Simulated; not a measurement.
# Charge state 0 of Cu_i (6-fold void) in CuRhO2 (R-3m)

How does the lattice of CuRhO2 (R-3m) respond to Cu_i (6-fold void) at charge 0, and which states lie at the filling edge? The model is a cell of 24 host atoms with 1 Cu put in.

Calculated with an electronic-structure code; plane-wave PAW DFT, PBEsol; relaxation and single points of a defect supercell.

### 1. The starting structure

The cell holds 25 atoms: 7 Cu, 6 Rh and 12 O. Its edges and angles: a = 6.143 Å, b = 9.215 Å, c = 5.911 Å, α = 74.9°, β = 74.9°, γ = 60.0°. It derives from CuRhO2 (space group R-3m). Nearest the centre at fractional (0.860, 0.573, 0.839): Cu25 at 0.00 Å, Cu5 at 1.99 Å, Cu21 at 1.99 Å, Cu9 at 1.99 Å, O7 at 2.00 Å, O23 at 2.00 Å, O11 at 2.00 Å, Rh18 at 2.61 Å.

Known beforehand: the electronic dielectric constant, (12.56, 12.56, 11.17), and the static one, (14.32, 14.32, 11.77), computed on the host (DFPT, PBEsol).

The cell's shortest repeat is 5.9 Å.

Spin is on, and the cell's moment is fixed at 1 μB.

### 2. Relaxation, PBEsol

Each atom starts 0.05 Å or so off its site in a random direction. Forces are taken at one point at (¼, ¼, ¼). The electron count is odd, so at least one spin is unpaired; this run locks the moment at 1 μB.

q0_M1.relax/input.yaml reads:

```yaml
crystal:
  lattice:
    - [-3.07171626, 5.32036864, 0.0]
    - [-9.21514879, 0.0, 0.0]
    - [-1.53585813, 0.88672811, 5.63838604]
  atoms:
    - { symbol: Cu, position: [0.0, 0.0, 0.0] }
    - { symbol: Rh, position: [0.25, 0.16666667, 0.5] }
    - { symbol: O, position: [0.0538223, 0.03588153, 0.67706623] }
    - { symbol: O, position: [0.4461777, 0.2974518, 0.32293377] }
    - { symbol: Cu, position: [0.0, 0.33333333, 0.0] }
    - { symbol: Rh, position: [0.25, 0.5, 0.5] }
    - { symbol: O, position: [0.0538223, 0.36921486, 0.67706623] }
    - { symbol: O, position: [0.4461777, 0.63078514, 0.32293377] }
    - { symbol: Cu, position: [0.0, 0.66666667, 0.0] }
    - { symbol: Rh, position: [0.25, 0.83333333, 0.5] }
    - { symbol: O, position: [0.0538223, 0.7025482, 0.67706623] }
    - { symbol: O, position: [0.4461777, 0.96411847, 0.32293377] }
    - { symbol: Cu, position: [0.5, 0.0, 0.0] }
    - { symbol: Rh, position: [0.75, 0.16666667, 0.5] }
    - { symbol: O, position: [0.5538223, 0.03588153, 0.67706623] }
    - { symbol: O, position: [0.9461777, 0.2974518, 0.32293377] }
    - { symbol: Cu, position: [0.5, 0.33333333, 0.0] }
    - { symbol: Rh, position: [0.75, 0.5, 0.5] }
    - { symbol: O, position: [0.5538223, 0.36921486, 0.67706623] }
    - { symbol: O, position: [0.9461777, 0.63078514, 0.32293377] }
    - { symbol: Cu, position: [0.5, 0.66666667, 0.0] }
    - { symbol: Rh, position: [0.75, 0.83333333, 0.5] }
    - { symbol: O, position: [0.5538223, 0.7025482, 0.67706623] }
    - { symbol: O, position: [0.9461777, 0.96411847, 0.32293377] }
    - { symbol: Cu, position: [0.860123, 0.573415, 0.839261] }
  host:
    repeats: [2, 3, 1]
    atoms:
      - { symbol: Cu, position: [0.0, 0.0, 0.0] }
      - { symbol: Rh, position: [0.5, 0.5, 0.5] }
      - { symbol: O, position: [0.10764459, 0.10764459, 0.67706623] }
      - { symbol: O, position: [0.89235541, 0.89235541, 0.32293377] }
basis:
  ecutwfc: 420
  xc_grid: 2
hamiltonian:
  xc: pbesol
  pseudopotentials: { kind: paw, paw: { folder: soft_1 }, xc_functional: pbe }
kpoints:
  mp_grid: { grid: [1, 1, 1], shift: [0.25, 0.25, 0.25] }
magnetization:
  spin_polarized: true
  initial_magnetization: 1
  spin_locking: { lock_magnetization: hard }
scf:
  occupations: { method: fixed }
  max_iter: 100
output:
  forces: true
  charged_corrections:
    epsilon: [12.56, 12.56, 11.17]
    static_epsilon: [14.32, 14.32, 11.77]
    defect_position: [0.860123, 0.573415, 0.839261]
relax:
  f_tol: 0.01
  max_steps: 80
  random_displacement: { amplitude: 0.05, seed: 5417 }
checkpoint:
  write: "../q0_M1.relax.run"
  compress: false
  write_wavefunctions: true
  write_every: 100000
```

Started as:

```bash
> dft run input.yaml --threads 8 --pin off --max-ram 15073MiB --backend cpu --events-out ev --progress --plain --runs-dir out
```

Numbers of over 12 decimals in the logs are rounded to 6 here.

Log:

```text
[... repeated set-up lines and file paths are left out, and long positions are rounded to six places ...]
Engine: dft, x86_64-unknown-linux-gnu
Pseudopotentials: kind: paw
Pseudopotential: Cu, paw, valence charge 19, recommended cutoff 420 eV (normal), soft_1/Cu.paw
Pseudopotential: Rh, paw, valence charge 17, recommended cutoff 420 eV (normal), soft_1/Rh.paw
Pseudopotential: O, paw, valence charge 6, recommended cutoff 420 eV (normal), soft_1/O.paw
Functional definition: PBEsol
  exchange = pbesol_x
  correlation = pbesol_c
Crystal: 25 atoms, lattice volume = 276.439 Å³
Basis set: ecut = 420 eV, 5395 PW (Γ), exchange–correlation on 90×128×80 points (8 copies of the dense FFT grid, shifted against one another)
Bands: 185, of which v1, the nominal top of the filled ones, is band 154 counted from 1 (153 counted from 0)
Symmetry: 1 space group operations
k-points: 1
Non-local potential: Cu, projectors of the file, l = 0: 3, l = 1: 2, l = 2: 3, l = 3: 1
Non-local potential: Rh, projectors of the file, l = 0: 3, l = 1: 2, l = 2: 2, l = 3: 1
Non-local potential: O, projectors of the file, l = 0: 2, l = 1: 2, l = 2: 1
PAW form: soft (Blöchl's): semilocal exchange-correlation on the pseudo side does not see the compensation charge
PAW frozen core: Cu, regenerated for the run's functional, and the local potential with it (the file was generated under x = pbe(κ = 0.804, μ = 0.219515), c = pbe(β = 0.066725))
PAW frozen core: Rh, regenerated for the run's functional, and the local potential with it (the file was generated under x = pbe(κ = 0.804, μ = 0.219515), c = pbe(β = 0.066725))
PAW frozen core: O, regenerated for the run's functional, and the local potential with it (the file was generated under x = pbe(κ = 0.804, μ = 0.219515), c = pbe(β = 0.066725))
PAW one-centre angular grid: Cu, 590 points (default); XC on 64 Gauss nodes
PAW one-centre angular grid: Rh, 590 points (default); XC on 64 Gauss nodes
PAW one-centre angular grid: O, 110 points (default); XC on 64 Gauss nodes
Initial density: superposition of atomic densities (chi_scale 0.1, normalization cell, long waves kept (reshape's long-wave potential 0.61 eV rms))
Starting moments: Σ|m| = 1 μB on 25 of 25 sites
Initial wavefunctions: pseudopotential atomic-orbital guess
Functional: x = pbesol(κ = 0.804, μ = 0.123457), c = pbesol(β = 0.046)
SCF iter   1: F=—  HF=-90884.307252 eV  |F-HF|=—  |Δ(HF+E_count)|=         —  Δρ=9.53e-2 (↑8.81e-2 ↓9.53e-2)  dr2=2.13e2  dr2_m=1.24e-1  M=1.000 μB ∫|m|=1.020 μB  β_m=0.30  ethr=3.10e-3  ⟨swp⟩=4.0  Hψ=1030  notcnv=0  defer=52
preconditioner: auto → Resta (q_TF=auto, 2.776 Å⁻¹)  ε∞=9.3  [insulator: Δε(μ)=0.045 eV  Ē_g=11.013 eV  n_scr=100 (ndim 8)  ℏωp=31.8 eV  f_vac=0.007  ε∞_Penn≈9.3]
spin=Collinear: Resta preconditioning applied to the charge; magnetization (m = ρ↑ − ρ↓) channel mixes plain (no charge-response kernel on spin).
SCF iter   2: F=—  HF=-90867.856325 eV  |F-HF|=—  |Δ(HF+E_count)|=    1.65e1  Δρ=4.82e-2 (↑4.60e-2 ↓4.82e-2)  dr2=2.36e1  dr2_m=3.54e-2  M=1.000 μB ∫|m|=1.011 μB  β_m=0.31  ethr=3.10e-3  ⟨swp⟩=3.0  Hψ=705  notcnv=0  defer=55
SCF iter   3: F=—  HF=-90864.569852 eV  |F-HF|=—  |Δ(HF+E_count)|=    3.29e0  Δρ=2.95e-2 (↑2.80e-2 ↓2.95e-2)  dr2=9.83e0  dr2_m=2.28e-2  M=1.000 μB ∫|m|=1.014 μB  β_m=0.43  ethr=3.10e-3  ⟨swp⟩=2.0  Hψ=521  notcnv=0  defer=55
SCF iter   4: F=—  HF=-90863.274377 eV  |F-HF|=—  |Δ(HF+E_count)|=    1.30e0  Δρ=1.83e-2 (↑1.82e-2 ↓1.83e-2)  dr2=2.42e0  dr2_m=1.26e-2  M=1.000 μB ∫|m|=1.026 μB  β_m=0.50  ethr=3.10e-3  ⟨swp⟩=2.0  Hψ=535  notcnv=0  defer=53
SCF iter   5: F=—  HF=-90863.232055 eV  |F-HF|=—  |Δ(HF+E_count)|=   4.23e-2  Δρ=8.46e-3 (↑8.46e-3 ↓8.23e-3)  dr2=7.10e-1  dr2_m=5.48e-3  M=1.000 μB ∫|m|=1.031 μB  β_m=0.58  ethr=7.87e-4  ⟨swp⟩=2.0  Hψ=532  notcnv=0  defer=52
SCF iter   6: F=—  HF=-90863.149565 eV  |F-HF|=—  |Δ(HF+E_count)|=   8.25e-2  Δρ=5.97e-3 (↑5.97e-3 ↓5.78e-3)  dr2=2.78e-1  dr2_m=6.89e-4  M=1.000 μB ∫|m|=1.039 μB  β_m=0.59  ethr=2.31e-4  ⟨swp⟩=3.0  Hψ=629  notcnv=0  defer=59
SCF iter   7: F=—  HF=-90863.159172 eV  |F-HF|=—  |Δ(HF+E_count)|=   9.61e-3  Δρ=8.08e-3 (↑8.08e-3 ↓7.63e-3)  dr2=4.66e-1  dr2_m=1.11e-3  M=1.000 μB ∫|m|=1.042 μB  β_m=0.44  ethr=9.04e-5  ⟨swp⟩=2.0  Hψ=721  notcnv=0  defer=59
SCF iter   8: F=—  HF=-90863.093014 eV  |F-HF|=—  |Δ(HF+E_count)|=   6.62e-2  Δρ=1.26e-3 (↑1.25e-3 ↓1.26e-3)  dr2=1.79e-2  dr2_m=8.01e-5  M=1.000 μB ∫|m|=1.042 μB  β_m=0.45  ethr=9.04e-5  ⟨swp⟩=2.5  Hψ=619  notcnv=0  defer=59
SCF iter   9: F=—  HF=-90863.093926 eV  |F-HF|=—  |Δ(HF+E_count)|=   9.11e-4  Δρ=8.95e-4 (↑8.95e-4 ↓8.95e-4)  dr2=8.80e-3  dr2_m=2.31e-5  M=1.000 μB ∫|m|=1.042 μB  β_m=0.62  ethr=5.82e-6  ⟨swp⟩=2.5  Hψ=462  notcnv=0  defer=59
SCF iter  10: F=—  HF=-90863.096042 eV  |F-HF|=—  |Δ(HF+E_count)|=   2.12e-3  Δρ=9.81e-4 (↑9.81e-4 ↓9.73e-4)  dr2=8.50e-3  dr2_m=1.56e-5  M=1.000 μB ∫|m|=1.042 μB  β_m=0.54  ethr=2.87e-6  ⟨swp⟩=2.5  Hψ=627  notcnv=0  defer=59
SCF iter  11: F=—  HF=-90863.095254 eV  |F-HF|=—  |Δ(HF+E_count)|=   7.88e-4  Δρ=6.00e-4 (↑6.00e-4 ↓5.88e-4)  dr2=2.81e-3  dr2_m=1.14e-5  M=1.000 μB ∫|m|=1.043 μB  β_m=0.45  ethr=2.77e-6  ⟨swp⟩=2.0  Hψ=624  notcnv=0  defer=59
SCF iter  12: F=—  HF=-90863.094837 eV  |F-HF|=—  |Δ(HF+E_count)|=   4.17e-4  Δρ=2.19e-4 (↑2.18e-4 ↓2.19e-4)  dr2=3.99e-4  dr2_m=2.58e-6  M=1.000 μB ∫|m|=1.043 μB  β_m=0.44  ethr=9.16e-7  ⟨swp⟩=2.0  Hψ=622  notcnv=0  defer=56
SCF iter  13: F=—  HF=-90863.094837 eV  |F-HF|=—  |Δ(HF+E_count)|=   4.52e-7  Δρ=1.15e-4 (↑1.15e-4 ↓1.09e-4)  dr2=7.98e-5  dr2_m=1.10e-6  M=1.000 μB ∫|m|=1.043 μB  β_m=0.48  ethr=1.30e-7  ⟨swp⟩=2.0  Hψ=626  notcnv=0  defer=52
SCF iter  14: F=—  HF=-90863.094900 eV  |F-HF|=—  |Δ(HF+E_count)|=   6.26e-5  Δρ=1.58e-4 (↑1.56e-4 ↓1.58e-4)  dr2=1.56e-4  dr2_m=2.80e-7  M=1.000 μB ∫|m|=1.043 μB  β_m=0.41  ethr=2.60e-8  ⟨swp⟩=2.0  Hψ=622  notcnv=0  defer=52
SCF iter  15: F=—  HF=-90863.094898 eV  |F-HF|=—  |Δ(HF+E_count)|=   1.91e-6  Δρ=3.33e-5 (↑3.24e-5 ↓3.33e-5)  dr2=1.08e-5  dr2_m=1.61e-7  M=1.000 μB ∫|m|=1.043 μB  β_m=0.49  ethr=2.60e-8  ⟨swp⟩=2.0  Hψ=622  notcnv=0  defer=52
SCF iter  16: F=—  HF=-90863.094901 eV  |F-HF|=—  |Δ(HF+E_count)|=   3.14e-6  Δρ=2.68e-5 (↑2.68e-5 ↓2.50e-5)  dr2=5.11e-6  dr2_m=7.06e-8  M=1.000 μB ∫|m|=1.043 μB  β_m=0.46  ethr=3.53e-9  ⟨swp⟩=2.0  Hψ=620  notcnv=0  defer=52
SCF iter  17: F=—  HF=-90863.094902 eV  |F-HF|=—  |Δ(HF+E_count)|=   4.24e-7  Δρ=1.84e-5 (↑1.67e-5 ↓1.84e-5)  dr2=2.39e-6  dr2_m=3.53e-8  M=1.000 μB ∫|m|=1.043 μB  β_m=0.41  ethr=8.14e-10  ⟨swp⟩=3.0  Hψ=992  notcnv=0
[...]
relax step  13: F+E_penalty+E_count = -90866.65204077 eV  Δ(F+E_penalty+E_count) = -7.476e-4 eV  max|allowed force component| = 2.978e-2 eV/Å  Δτ_max = 0.0256 Å  (11 SCF iters, dr2 threshold 4.45e-7 eV, accepted)
relax step  14: F+E_penalty+E_count = -90866.65240342 eV  Δ(F+E_penalty+E_count) = -3.626e-4 eV  max|allowed force component| = 1.252e-2 eV/Å  Δτ_max = 0.0164 Å  (10 SCF iters, dr2 threshold 3.58e-7 eV, accepted)
SCF iter   1: F=—  HF=-90866.652515 eV  |F-HF|=—  |Δ(HF+E_count)|=         —  Δρ=3.56e-4 (↑3.37e-4 ↓3.56e-4)  dr2=3.44e-4  dr2_m=4.01e-6  M=1.000 μB ∫|m|=1.054 μB  β_m=0.30  ethr=1.13e-6  ⟨swp⟩=5.0  Hψ=758  notcnv=0  defer=59
SCF iter   2: F=—  HF=-90866.652489 eV  |F-HF|=—  |Δ(HF+E_count)|=   2.59e-5  Δρ=2.49e-4 (↑2.38e-4 ↓2.49e-4)  dr2=1.66e-4  dr2_m=1.83e-6  M=1.000 μB ∫|m|=1.054 μB  β_m=0.56  ethr=1.12e-7  ⟨swp⟩=1.0  Hψ=412  notcnv=0  defer=52
SCF iter   3: F=—  HF=-90866.652500 eV  |F-HF|=—  |Δ(HF+E_count)|=   1.03e-5  Δρ=1.62e-4 (↑1.56e-4 ↓1.62e-4)  dr2=1.86e-4  dr2_m=9.32e-7  M=1.000 μB ∫|m|=1.054 μB  β_m=0.43  ethr=5.42e-8  ⟨swp⟩=2.0  Hψ=618  notcnv=0  defer=52
SCF iter   4: F=—  HF=-90866.652466 eV  |F-HF|=—  |Δ(HF+E_count)|=   3.34e-5  Δρ=2.46e-5 (↑2.45e-5 ↓2.46e-5)  dr2=6.84e-6  dr2_m=1.29e-8  M=1.000 μB ∫|m|=1.054 μB  β_m=0.45  ethr=5.42e-8  ⟨swp⟩=2.0  Hψ=615  notcnv=0  defer=52
SCF iter   5: F=—  HF=-90866.652467 eV  |F-HF|=—  |Δ(HF+E_count)|=   9.60e-7  Δρ=1.63e-5 (↑1.57e-5 ↓1.63e-5)  dr2=2.16e-6  dr2_m=9.40e-9  M=1.000 μB ∫|m|=1.054 μB  β_m=0.54  ethr=2.23e-9  ⟨swp⟩=2.0  Hψ=425  notcnv=0  defer=52
SCF iter   6: F=—  HF=-90866.652467 eV  |F-HF|=—  |Δ(HF+E_count)|=   1.16e-7  Δρ=1.37e-5 (↑1.32e-5 ↓1.37e-5)  dr2=1.46e-6  dr2_m=1.51e-9  M=1.000 μB ∫|m|=1.054 μB  β_m=0.47  ethr=7.03e-10  ⟨swp⟩=2.0  Hψ=613  notcnv=0  defer=52
SCF iter   7: F=—  HF=-90866.652467 eV  |F-HF|=—  |Δ(HF+E_count)|=   2.31e-7  Δρ=4.16e-6 (↑4.16e-6 ↓4.04e-6)  dr2=1.51e-7  dr2_m=6.30e-10  M=1.000 μB ∫|m|=1.054 μB  β_m=0.45  ethr=4.75e-10  ⟨swp⟩=2.0  Hψ=563  notcnv=0  defer=52
SCF iter   8: F=-90866.652467 eV  HF=-90866.652467 eV  |F-HF|=8.21e-9  |Δ(HF+E_count)|=   6.82e-9  Δρ=2.26e-6 (↑2.26e-6 ↓2.25e-6)  dr2=4.19e-8  dr2_m=2.64e-10  M=1.000 μB ∫|m|=1.054 μB  ethr=3.26e-11  ⟨swp⟩=3.0  Hψ=991  notcnv=0
SCF 15 converged in 8 iterations: F = -90866.652467 eV  dr2 = 4.19e-8
relax step  15: F+E_penalty+E_count = -90866.65246690 eV  Δ(F+E_penalty+E_count) = -6.348e-5 eV  max|allowed force component| = 3.402e-3 eV/Å  Δτ_max = 0.0070 Å  (8 SCF iters, accepted)
NSCF: frozen V_eff on 1 k-points
the band table was solved once a step of the walk had ended and its energy, with any forces and stress, was formed, with the checks that follow a solve (1411 applications of the Hamiltonian). They found nothing against the state; [...]
SCF converged after 8 iterations
Stability checked in part: among states of this total moment the steps that led to this state did not find it unstable. No probe was made; neither looks for a lower state of another moment (fixed_total_moment; see scf.lower_state_search)
Magnetization: 1.0000 μB (154.0000 up, 153.0000 down)
Absolute magnetization: 1.0621 μB (∫|ρ↑−ρ↓|, with the PAW one-centre terms)
Spin contamination: 0.0038 ħ² per cell (⟨S²⟩ above its minimum at these occupations)
Per-site moments (μB) at R_I (Å): [(0.017566, 0.746301), (0.027361, 0.824564), (0.00253137, 0.746301), [... 22 left out ...]
Free energy (F): -90866.652467 eV
Harris-Foulkes:  -90866.652467 eV  (|F-HF|=8.21e-9)
Internal energy: -90866.652467 eV  (E = F + TS)
E sigma→0 (E₀):  -90866.652467 eV
Fermi energy:    14.013983 (↑ 14.013983, ↓ 13.467449) eV
--- Per-component energies (eV) ---
  E_band       = -4039.356128
  E_kinetic    = 7059.649707
  E_local      = -50784.303175  (includes V_loc(G=0)·N_el)
  E_nonlocal   = 8715.988162
  E_hartree    = 20811.692189
  E_xc         = -2513.581173
  E_vxc        = -3202.800494  (∫ρ·V_xc dr)
  E_paw        = -35586.269128  (= ΣΔE_a)
  E_vpaw       = -7451.301247  (= ΣTr[D̂ρ^β])
  E_aug_tail   = 0.015605  (compensation charges beyond the density's cutoff)
  E_ewald      = -38573.368732
  E_core_change = 3.524077  (= ΣΔE_core)
  E_smearing   = -0.000000  (= −TS)
  E_closure    = 0.000000  (closes the sum)
  Σ components = -90866.652467   (vs F -90866.652467, Δ=0.00e0)
--- Forces (eV/Å), atoms counted from 1 ---
  atom   1  Cu    -0.00099848     0.00049443     0.00072727
  atom   2  Rh    -0.00097244    -0.00231885    -0.00075736
  atom   3  O      0.00043849    -0.00042312    -0.00012132
  atom   4  O     -0.00109022     0.00064886     0.00019599
  atom   5  Cu     0.00160571     0.00133891    -0.00096471
  atom   6  Rh     0.00043191    -0.00070192     0.00035141
  atom   7  O     -0.00063661     0.00149090     0.00051722
  atom   8  O     -0.00041904    -0.00132914    -0.00340169
  atom   9  Cu    -0.00261008     0.00094110    -0.00085511
  atom  10  Rh     0.00016510     0.00162053     0.00225102
  atom  11  O     -0.00095326    -0.00054861     0.00255629
  atom  12  O      0.00119475     0.00111276    -0.00057255
  atom  13  Cu    -0.00014333    -0.00080592     0.00004696
  atom  14  Rh     0.00112861     0.00104063    -0.00051194
  atom  15  O     -0.00017402     0.00029747     0.00074861
  atom  16  O      0.00085989    -0.00009677     0.00289416
  atom  17  Cu     0.00149085     0.00045209     0.00017228
  atom  18  Rh     0.00168052    -0.00062781     0.00232824
  atom  19  O     -0.00076728     0.00145901    -0.00176644
  atom  20  O     -0.00009303    -0.00127735     0.00056098
  atom  21  Cu    -0.00016163    -0.00319208     0.00141186
  atom  22  Rh    -0.00025468    -0.00055535    -0.00248729
  atom  23  O      0.00048121     0.00240014    -0.00334394
  atom  24  O     -0.00090155    -0.00048581     0.00078797
  atom  25  Cu     0.00070331    -0.00093430    -0.00075460
  max |Σ_I F_I| component: 1.33e-5 eV/Å
--- Band table (eV) ---
  k-point 0 ↑: bands = ["-98.5276", "-98.5210", "-98.5071", "-98.4884", [... 177 left out ...] "22.6797", "22.8697", "23.3433", "23.6458"]
  k-point 0 ↓: bands = ["-98.5247", "-98.5151", "-98.4840", "-98.4762", [... 177 left out ...] "22.7181", "22.8978", "23.3750", "23.6755"]
--- Relaxed structure (15 steps of the walk, 14 accepted, 0 SCFs on fresh bases) ---
  F+E_penalty+E_count = -90866.65246690 eV   max|allowed force component| = 3.402e-3 eV/Å
  atoms:
    - { symbol: Cu, position: [-0.003894, 0.008406, -0.004419] }
    - { symbol: Rh, position: [0.260318, 0.167129, 0.499001] }
    - { symbol: O, position: [0.056775, 0.043141, 0.674787] }
    - { symbol: O, position: [0.454446, 0.301091, 0.317496] }
    - { symbol: Cu, position: [0.137128, 0.271698, 0.017226] }
    - { symbol: Rh, position: [0.252387, 0.504197, 0.493508] }
    - { symbol: O, position: [0.093040, 0.356554, 0.693778] }
    - { symbol: O, position: [0.419924, 0.648957, 0.306617] }
    - { symbol: Cu, position: [-0.002015, 0.669948, -0.006441] }
    - { symbol: Rh, position: [0.243896, 0.840949, 0.492408] }
    - { symbol: O, position: [0.051040, 0.707233, 0.670710] }
    - { symbol: O, position: [0.448502, 0.964342, 0.314954] }
    - { symbol: Cu, position: [0.517928, -0.006520, -0.006868] }
    - { symbol: Rh, position: [0.755699, 0.171067, 0.496117] }
    - { symbol: O, position: [0.567318, 0.034915, 0.671098] }
    - { symbol: O, position: [0.960405, 0.295360, 0.327061] }
    - { symbol: Cu, position: [0.507642, 0.337629, -0.006733] }
    - { symbol: Rh, position: [0.749663, 0.505702, 0.485825] }
    - { symbol: O, position: [0.555437, 0.375743, 0.668846] }
    - { symbol: O, position: [0.948310, 0.632030, 0.316278] }
    - { symbol: Cu, position: [0.398784, 0.725950, -0.009768] }
    - { symbol: Rh, position: [0.750767, 0.836934, 0.490926] }
    - { symbol: O, position: [0.543422, 0.714484, 0.667288] }
    - { symbol: O, position: [0.940825, 0.971355, 0.316863] }
    - { symbol: Cu, position: [0.774962, 0.496483, 0.918606] }
```

It took 33 s on 8 threads of AMD EPYC 9B45 (Zen 5), shared host; peak memory 1 GiB; 2.3 min of CPU time.

The steps of the relaxation:

| step | energy less that of the first step (eV) | largest force component (eV/Å) |
| --- | --- | --- |
| 1 | 0.0000 | 5.8670 |
| 2 | -2.6168 | 2.2512 |
| 3 | -3.3793 | 0.5907 |
| 4 | -3.4320 | 0.1870 |
| 5 | -3.4420 | 0.3414 |
| 6 | -3.4759 | 0.1147 |
| 7 | -3.5044 | 0.2192 |
| 8 | -3.5138 | 0.2955 |
| 9 | -3.5510 | 0.0865 |
| 10 | -3.5433 | 0.1625 |
| 11 | -3.5564 | 0.0389 |
| 12 | -3.5564 | 0.0469 |
| 13 | -3.5571 | 0.0298 |
| 14 | -3.5575 | 0.0125 |
| 15 | -3.5576 | 0.0034 |

Relaxation step 10 was tried and not accepted.

The atoms that moved most (Å, from the sites as typed, ahead of the random displacement, the mean shift of all atoms taken out):

| atom | dx | dy | dz | length |
| --- | --- | --- | --- | --- |
| Cu25 | 0.850 | -0.386 | 0.455 | 1.039 |
| Cu5 | 0.121 | 0.741 | 0.105 | 0.758 |
| Cu21 | -0.219 | -0.551 | -0.047 | 0.595 |
| O7 | -0.028 | 0.220 | 0.102 | 0.244 |
| O8 | -0.061 | -0.158 | -0.084 | 0.189 |
| O23 | -0.062 | -0.068 | -0.047 | 0.103 |
| Cu13 | 0.017 | 0.086 | -0.031 | 0.093 |
| O16 | -0.030 | 0.076 | 0.031 | 0.087 |

The relaxed structure:

```xyz
25
Lattice="-3.0717 5.3204 0.0000 -9.2151 0.0000 0.0000 -1.5359 0.8867 5.6384" Properties=species:S:1:pos:R:3 pbc="T T T"
Cu   -0.0587   -0.0246   -0.0249
Rh   -3.1061    1.8275    2.8136
O    -1.6083    0.9004    3.8047
O    -4.6582    2.6994    1.7902
Cu   -2.9514    0.7448    0.0971
Rh   -6.1795    1.7804    2.7826
O    -4.6370    1.1102    3.9118
O    -7.7410    2.5060    1.7288
Cu   -6.1576   -0.0164   -0.0363
Rh   -9.2549    1.7342    2.7764
O    -7.7042    0.8663    3.7817
O   -10.7480    2.6655    1.7758
Cu   -1.5203    2.7495   -0.0387
Rh   -4.6597    4.4605    2.7973
O    -3.0951    3.6134    3.7839
O    -6.1742    5.3997    1.8441
Cu   -4.6603    2.6949   -0.0380
Rh   -7.7090    4.4193    2.7393
O    -6.1959    3.5482    3.7712
O    -9.2229    5.3258    1.7833
Cu   -7.8997    2.1130   -0.0551
Rh  -10.7726    4.4297    2.7680
O    -9.2782    3.4829    3.7624
O   -12.3278    5.2865    1.7866
Cu   -8.3665    4.9376    5.1795
```

The largest force component ends at 0.0034 eV/Å, within the tolerance of 0.01 eV/Å. The energy fell by 3.56 eV, counted from the randomly displaced start.

Neighbours of Cu25 at the end:

| atom | distance (Å) |
| --- | --- |
| O7 | 2.066 |
| O23 | 2.226 |
| Cu5 | 2.240 |
| Cu21 | 2.250 |
| Rh18 | 2.580 |
| Cu17 | 2.594 |
| Cu9 | 2.739 |
| O16 | 2.748 |

(Continued in part 2 of 3.)

[Logs are printed without paths, hosts, clocks, repeated set-up lines and the standing remarks that a program may print on its own settings, such as how far it seeks lower states.]

[Hosts, paths, dates, database ids (printed as entryN), source tags and the programs' standing remarks are cut or masked in the printed files.]

[A defect's name tells the site on which it was built; relaxed atoms can leave that site.]

[For some hosts the program warned that the k-mesh of the response run may be too coarse for force constants and the static dielectric constant; such warnings are not shown here.]
